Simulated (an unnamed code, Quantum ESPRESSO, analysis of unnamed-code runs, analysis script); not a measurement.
## V_N in AlN (P6_3mc): levels and formation energies (Quantum ESPRESSO)

Aim: transition levels and formation energies of V_N in AlN (P6_3mc), from a cell of 72 host atoms with 1 N taken out.

Main program and level: Quantum ESPRESSO 7.5; Quantum ESPRESSO plane-wave DFT, PBEsol, GBRV 1.5 PBEsol potentials.

**1. The starting structure**

The cell holds 71 atoms: 36 Al and 35 N. Its edges and angles: a = 9.345 Å, b = 9.345 Å, c = 9.978 Å, α = 90.0°, β = 90.0°, γ = 120.0°. It derives from AlN (space group P6_3mc). Nearest the centre at fractional (0.556, 0.444, 0.440): Al57 at 1.89 Å, Al26 at 1.89 Å, Al34 at 1.89 Å, Al33 at 1.90 Å, N63 at 3.08 Å, N59 at 3.08 Å, N32 at 3.08 Å, N28 at 3.08 Å.

As a file:

```
CELL_PARAMETERS angstrom
9.34497 0.00000 0.00000
-4.67248 8.09298 0.00000
0.00000 0.00000 9.97783
ATOMIC_POSITIONS crystal
Al 0.22222 0.11111 0.24956
Al 0.11111 0.22222 0.49956
N 0.22222 0.11111 0.44044
N 0.11111 0.22222 0.19044
Al 0.22222 0.11111 0.74956
Al 0.11111 0.22222 0.99956
N 0.22222 0.11111 0.94044
N 0.11111 0.22222 0.69044
Al 0.22222 0.44444 0.24956
Al 0.11111 0.55556 0.49956
N 0.22222 0.44444 0.44044
N 0.11111 0.55556 0.19044
Al 0.22222 0.44444 0.74956
Al 0.11111 0.55556 0.99956
N 0.22222 0.44444 0.94044
N 0.11111 0.55556 0.69044
Al 0.22222 0.77778 0.24956
Al 0.11111 0.88889 0.49956
N 0.22222 0.77778 0.44044
N 0.11111 0.88889 0.19044
Al 0.22222 0.77778 0.74956
Al 0.11111 0.88889 0.99956
N 0.22222 0.77778 0.94044
N 0.11111 0.88889 0.69044
Al 0.55556 0.11111 0.24956
Al 0.44444 0.22222 0.49956
N 0.55556 0.11111 0.44044
N 0.44444 0.22222 0.19044
Al 0.55556 0.11111 0.74956
Al 0.44444 0.22222 0.99956
N 0.55556 0.11111 0.94044
N 0.44444 0.22222 0.69044
Al 0.55556 0.44444 0.24956
Al 0.44444 0.55556 0.49956
N 0.44444 0.55556 0.19044
Al 0.55556 0.44444 0.74956
Al 0.44444 0.55556 0.99956
N 0.55556 0.44444 0.94044
N 0.44444 0.55556 0.69044
Al 0.55556 0.77778 0.24956
Al 0.44444 0.88889 0.49956
N 0.55556 0.77778 0.44044
N 0.44444 0.88889 0.19044
Al 0.55556 0.77778 0.74956
Al 0.44444 0.88889 0.99956
N 0.55556 0.77778 0.94044
N 0.44444 0.88889 0.69044
Al 0.88889 0.11111 0.24956
Al 0.77778 0.22222 0.49956
N 0.88889 0.11111 0.44044
N 0.77778 0.22222 0.19044
Al 0.88889 0.11111 0.74956
Al 0.77778 0.22222 0.99956
N 0.88889 0.11111 0.94044
N 0.77778 0.22222 0.69044
Al 0.88889 0.44444 0.24956
Al 0.77778 0.55556 0.49956
N 0.88889 0.44444 0.44044
N 0.77778 0.55556 0.19044
Al 0.88889 0.44444 0.74956
Al 0.77778 0.55556 0.99956
N 0.88889 0.44444 0.94044
N 0.77778 0.55556 0.69044
Al 0.88889 0.77778 0.24956
Al 0.77778 0.88889 0.49956
N 0.88889 0.77778 0.44044
N 0.77778 0.88889 0.19044
Al 0.88889 0.77778 0.74956
Al 0.77778 0.88889 0.99956
N 0.88889 0.77778 0.94044
N 0.77778 0.88889 0.69044
```

Known beforehand: the electronic dielectric constant, (4.51, 4.51, 4.73) along x, y and z, and the static one, (8.19, 8.19, 9.69) along x, y and z, from a response run on this crystal (DFPT, PBEsol, ph.x of Quantum ESPRESSO) at that run's own cell.

The cell's shortest repeat is 9.3 Å.

**2. Quantum ESPRESSO: the charge states**

Each charge needs its own total energy at its own relaxed structure. Quantum ESPRESSO starts from the structures that the unnamed code relaxed in the same cell. A uniform background keeps charged cells neutral.

Method: Quantum ESPRESSO plane-wave DFT, PBEsol, GBRV 1.5 PBEsol potentials. One state in full; the table below says how the others differ.

pw.in reads:

```
&CONTROL
  calculation = 'relax'
  prefix = 'pwscf'
  outdir = './tmp'
  pseudo_dir = './pseudo'
  tprnfor = .true.
  disk_io = 'low'
  nstep = 70
  forc_conv_thr = 0.00078
  etot_conv_thr = 0.0001
/
&SYSTEM
  ibrav = 0
  nat = 71
  ntyp = 2
  ecutwfc = 40
  ecutrho = 324
  nbnd = 146
  occupations = 'smearing'
  smearing = 'fd'
  degauss = 0.00073499
  tot_charge = -1
  nosym = .true.
/
&ELECTRONS
  conv_thr = 7d-08
  electron_maxstep = 100
  mixing_beta = 0.5
/
&IONS
  ion_dynamics = 'bfgs'
/
ATOMIC_SPECIES
Al    26.9815 al_pbesol_v1.uspp.F.UPF
N     14.0070 n_pbesol_v1.2.uspp.F.UPF
CELL_PARAMETERS angstrom
   9.3449669604   -0.0000000009    0.0000000000
  -4.6724836302    8.0929788684    0.0000000000
   0.0000000000    0.0000000000    9.9778324024
ATOMIC_POSITIONS crystal
Al     0.2205845885    0.1078660860    0.2491620200
Al     0.1132867672    0.2239134726    0.4987803655
[... 8 atom lines left out ...]
N      0.2312085423    0.4484598160    0.4440289527
[... 14 atom lines left out ...]
Al     0.4457591490    0.2319216619    0.4809697746
N      0.5547625054    0.1101982664    0.4391352341
[... 4 atom lines left out ...]
N      0.4478253229    0.2291563974    0.6800338043
Al     0.5399256078    0.4210275791    0.2551457222
Al     0.4690203252    0.5625340075    0.5044831991
N      0.4456980908    0.5516623292    0.1914091806
Al     0.5598135013    0.4506222825    0.7444883945
[... 2 atom lines left out ...]
N      0.4428033145    0.5588684121    0.6962283347
[... 17 atom lines left out ...]
Al     0.7671564330    0.5674459399    0.5087418259
N      0.8825914215    0.4492491711    0.4440583005
N      0.7689865232    0.5497315468    0.1939908232
[... 11 atom lines left out ...]
N      0.7789375642    0.8901487186    0.6918673061
K_POINTS crystal
1
0.25 0.25 0.25 1.0
```

pp_potential.in reads:

```
&INPUTPP
  prefix = 'pwscf'
  outdir = './tmp'
  filplot = 'potential.dat'
  plot_num = 11
/
&PLOT
  nfile = 1
  filepp(1) = 'potential.dat'
  iflag = 3
  output_format = 6
  fileout = 'potential.cube'
/
```

Started as:

```
$ OMP_NUM_THREADS=1 mpirun -n 4 pw.x -in pw.in > pw.out
$ OMP_NUM_THREADS=1 mpirun -n 4 pp.x -in pp_potential.in > pp_potential.out
```

Output:

```text
[shortened: banners, details of potentials and solvers, and blank lines are left out]
     bravais-lattice index     =            0
     lattice parameter (alat)  =      17.6594  a.u.
     unit-cell volume          =    5092.3586 (a.u.)^3
     number of atoms/cell      =           71
     number of atomic types    =            2
     number of electrons       =       284.00
     number of Kohn-Sham states=          146
     kinetic-energy cutoff     =      40.0000  Ry
     charge density cutoff     =     324.0000  Ry
     scf convergence threshold =      7.0E-08
     mixing beta               =       0.5000
     number of iterations used =            8  plain     mixing
     energy convergence thresh.=      1.0E-04
     force convergence thresh. =      7.8E-04
     Exchange-correlation= SLA  PW   PSX  PSC
                           (   1   4  10   8   0   0   0)
     nstep                     =           70
     crystal axes: (cart. coord. in units of alat)
               a(1) = (   1.000000  -0.000000   0.000000 )
               a(2) = (  -0.500000   0.866025   0.000000 )
               a(3) = (   0.000000   0.000000   1.067723 )
     PseudoPot. # 1 for Al read from file:
     al_pbesol_v1.uspp.F.UPF
     Pseudo is Ultrasoft + core correction, Zval =  3.0
[...]
PseudoPot. # 2 for N  read from file:
     n_pbesol_v1.2.uspp.F.UPF
     Pseudo is Ultrasoft + core correction, Zval =  5.0
     atomic species   valence    mass     pseudopotential
     Al                3.00    26.98150     Al( 1.00)
     N                 5.00    14.00700     N ( 1.00)
     No symmetry found
[...]
k = 0.2500 0.4330 0.2341 ( 21770 PWs)   bands (ev):
    -7.9819  -7.6809  -7.6087  -7.5089  -7.2484  -7.1340  -6.8220  -6.7865
[...]
the Fermi energy is    10.5657 ev
!    total energy              =    -949.75571812 Ry
     estimated scf accuracy    <       0.00000003 Ry
[...]
convergence has been achieved in  12 iterations
     Forces acting on atoms (cartesian axes, Ry/au):
     atom    1 type  1   force =     0.00009787   -0.00014380    0.00013624
[...]
Total force =     0.002973     Total SCF correction =     0.000342
[...]
number of scf cycles    =   1
     number of bfgs steps    =   0
     energy             new  =    -949.7557181233 Ry
     new trust radius        =       0.0012535360 bohr
[...]
ATOMIC_POSITIONS (crystal)
Al               0.2205854291        0.1078566830        0.2491692457
[...]
Self-consistent Calculation
[...]
k = 0.2500 0.4330 0.2341 ( 21770 PWs)   bands (ev):
    -7.9816  -7.6808  -7.6084  -7.5084  -7.2482  -7.1332  -6.8218  -6.7862
[...]
the Fermi energy is    10.5655 ev
!    total energy              =    -949.75572980 Ry
[...]
convergence has been achieved in   5 iterations
     Forces acting on atoms (cartesian axes, Ry/au):
     atom    1 type  1   force =    -0.00002777   -0.00009466   -0.00000857
[...]
Total force =     0.001230     Total SCF correction =     0.000044
[...]
bfgs converged in   3 scf cycles and   2 bfgs steps
[...]
End of BFGS Geometry Optimization
     Final energy             =    -949.7557297956 Ry
[...]
ATOMIC_POSITIONS (crystal)
Al               0.2205819924        0.1078447182        0.2491747809
[...]
JOB DONE.
```

Wall time 83 s (4 MPI ranks of Intel Xeon Platinum 8488C (Sapphire Rapids), shared host); peak memory 1.2 GiB.

The runs, on 4 MPI ranks of Intel Xeon Platinum 8488C (Sapphire Rapids), shared host:

```tsv
charge	moment held (μB)	k-points	occupations	outcome	force calls	largest force component (eV/Å)	time
−1	no spin	one point at (¼, ¼, ¼)	0.01 eV wide	converged	3	0.013	83 s
+1	no spin	one point at (¼, ¼, ¼)	fixed	converged	3	0.014	85 s
+3	no spin	one point at (¼, ¼, ¼)	fixed	converged	2	0.019	60 s
+2	1	one point at (¼, ¼, ¼)	fixed	converged	2	0.018	1.9 min
0	1	one point at (¼, ¼, ¼)	fixed	converged	4	0.012	3.3 min
```

**3. Corrections and levels**

A charged cell interacts with its periodic copies and the background. The energy of a point charge, screened by the host's static dielectric constant, removes the leading part. The potential at far atoms (Gaussian weight of 0.7 Å), less the host's and less the model's, gives a shift, which enters times the charge.

The host is the defect-free supercell at the same k-points; band edges come from the unit cell, dense mesh. Chemical potentials: Al (fcc) and N (N2 molecule), in the same program.

Quantum ESPRESSO, by state, in eV:

```tsv
charge	moment (μB)	energy over the host, electrons at the valence top	point-charge term	shift at far sites	its spread	correction
−1	0	282.776	0.261	-0.052	0.037	0.313
+1	0	276.125	0.261	-0.131	0.022	0.130
+3	0	274.569	2.348	-0.301	0.128	1.446
+2	1	275.474	1.044	-0.210	0.065	0.623
0	1	279.438	0.000	-0.089	0.017	0.000
```

Potentials at atomic sites for charge −1, some of the atoms:

```tsv
atom	distance from the model charge, at the starting site (Å)	potential less the host's (eV)	point-charge model (eV)
Al26	1.766	0.515	0.413
N59	3.005	0.143	0.082
N27	3.120	-0.013	0.051
N63	3.194	-0.140	0.052
Al64	3.618	-0.072	-0.006
Al25	3.678	-0.126	-0.012
N55	4.372	-0.174	-0.064
Al44	4.411	-0.168	-0.066
Al41	4.790	-0.091	-0.047
N12	5.348	-0.048	-0.085
N50	5.370	0.006	-0.062
Al6	5.684	-0.184	-0.111
N70	5.852	-0.178	-0.104
Al21	6.216	-0.195	-0.110
N54	7.345	-0.183	-0.130
```

Levels between the charges obtained, the lowest state of each, in eV from the valence top:

```tsv
level	corrected	uncorrected
(+3/+2)	0.083	0.905
(+2/+1)	0.157	0.650
(+1/0)	3.184	3.314
(0/−1)	3.651	3.338
```

Limit set by the element alone; other compounds of these elements are not counted. Chemical potentials from the elements' reference states: Al 0.00 eV, N -2.98 eV. Formation energies (Al-rich), with the Fermi level at the valence top and at the conduction bottom (gap 4.08 eV):

```tsv
charge	at valence top (eV)	at conduction bottom (eV)	correction included (eV)
+3	-0.27	11.96	1.45
+2	-0.19	7.96	0.62
+1	-0.03	4.04	0.13
0	3.15	3.15	0.00
−1	6.80	2.73	0.31
```

(Fermi level (eV), lowest formation energy (eV)): (0.00, -0.27), (0.37, 0.34), (0.74, 0.71), (1.11, 1.08), (1.48, 1.45), (1.85, 1.82), (2.22, 2.19), (2.59, 2.56), (2.96, 2.93), (3.33, 3.15), (3.71, 3.10), (4.08, 2.73)

Limit set by the element alone; other compounds of these elements are not counted. Chemical potentials from the elements' reference states: N 0.00 eV, Al -2.98 eV. Formation energies (N-rich), with the Fermi level at the valence top and at the conduction bottom (gap 4.08 eV):

```tsv
charge	at valence top (eV)	at conduction bottom (eV)	correction included (eV)
+3	2.71	14.94	1.45
+2	2.80	10.95	0.62
+1	2.95	7.03	0.13
0	6.14	6.14	0.00
−1	9.79	5.71	0.31
```

(Fermi level (eV), lowest formation energy (eV)): (0.00, 2.71), (0.37, 3.32), (0.74, 3.69), (1.11, 4.06), (1.48, 4.43), (1.85, 4.80), (2.22, 5.18), (2.59, 5.55), (2.96, 5.92), (3.33, 6.14), (3.71, 6.08), (4.08, 5.71)

**4. Outcome**

```json
{
  "gap of the host": "4.08 eV",
  "level (plus 1/0)": "3.18 eV above the valence top",
  "level (0/minus 1)": "3.65 eV above the valence top",
  "formation energy at charge plus 3, Fermi level at the valence top, the exchanged atoms from their elements": "2.71 eV",
  "formation energy at charge plus 2, Fermi level at the valence top, the exchanged atoms from their elements": "2.80 eV",
  "formation energy at charge plus 1, Fermi level at the valence top, the exchanged atoms from their elements": "2.95 eV",
  "formation energy at charge 0, Fermi level at the valence top, the exchanged atoms from their elements": "6.14 eV",
  "formation energy at charge minus 1, Fermi level at the valence top, the exchanged atoms from their elements": "9.79 eV"
}
```

**Reading.** With Quantum ESPRESSO, V_N has (+1/0) at 3.18 and (0/−1) at 3.65 eV above the valence top and, in doubt (see the remarks), (+3/+2) at 0.08 and (+2/+1) at 0.16 eV, in a gap of 4.08 eV (charges −1 to +3 were run). The largest correction, 1.446 eV at charge +3, is 2.348 eV from the point charge and -0.902 eV from the shift. (+3/+2) lies within 0.15 eV of a band edge, inside the error of the method. At this k-point the host supercell misses the unit cell's energy on a dense mesh by 0.016 eV an atom, so the levels may move on a mesh. The largest move off an ideal site is 0.1 Å at charge +1 and 0.6 Å at +3; each charge was relaxed from one start, so a lower structure may have been missed. The potential shift scatters over the far sites; times the charge that is up to 0.38 eV, a measure of how far the corrections hold. Under Al-rich conditions the lowest formation energy of the charges run is negative for Fermi levels from 0.00 to 0.09 eV. The elemental reference is the N2 molecule, taken at 0 K, with no correction of the binding and no zero-point energy. Keep in mind: one k-point off the zone centre stands for the whole zone; the host was not tested for a distortion of lower energy; PBEsol makes the gap too small and tends to spread out bound carriers.

[Logs are printed without paths, hosts, clocks, repeated set-up lines and the standing remarks that a program may print on its own settings, such as how far it seeks lower states.]

[Hosts, paths, dates, database ids (printed as entryN), source tags and the programs' standing remarks are cut or masked in the printed files.]

[Where a table of states has a column of steps, it counts the stored structures, which are thinned; the runs took as many ionic steps or more.]

[For some hosts the program warned that the k-mesh of the response run may be too coarse for force constants and the static dielectric constant; such warnings are not shown here.]
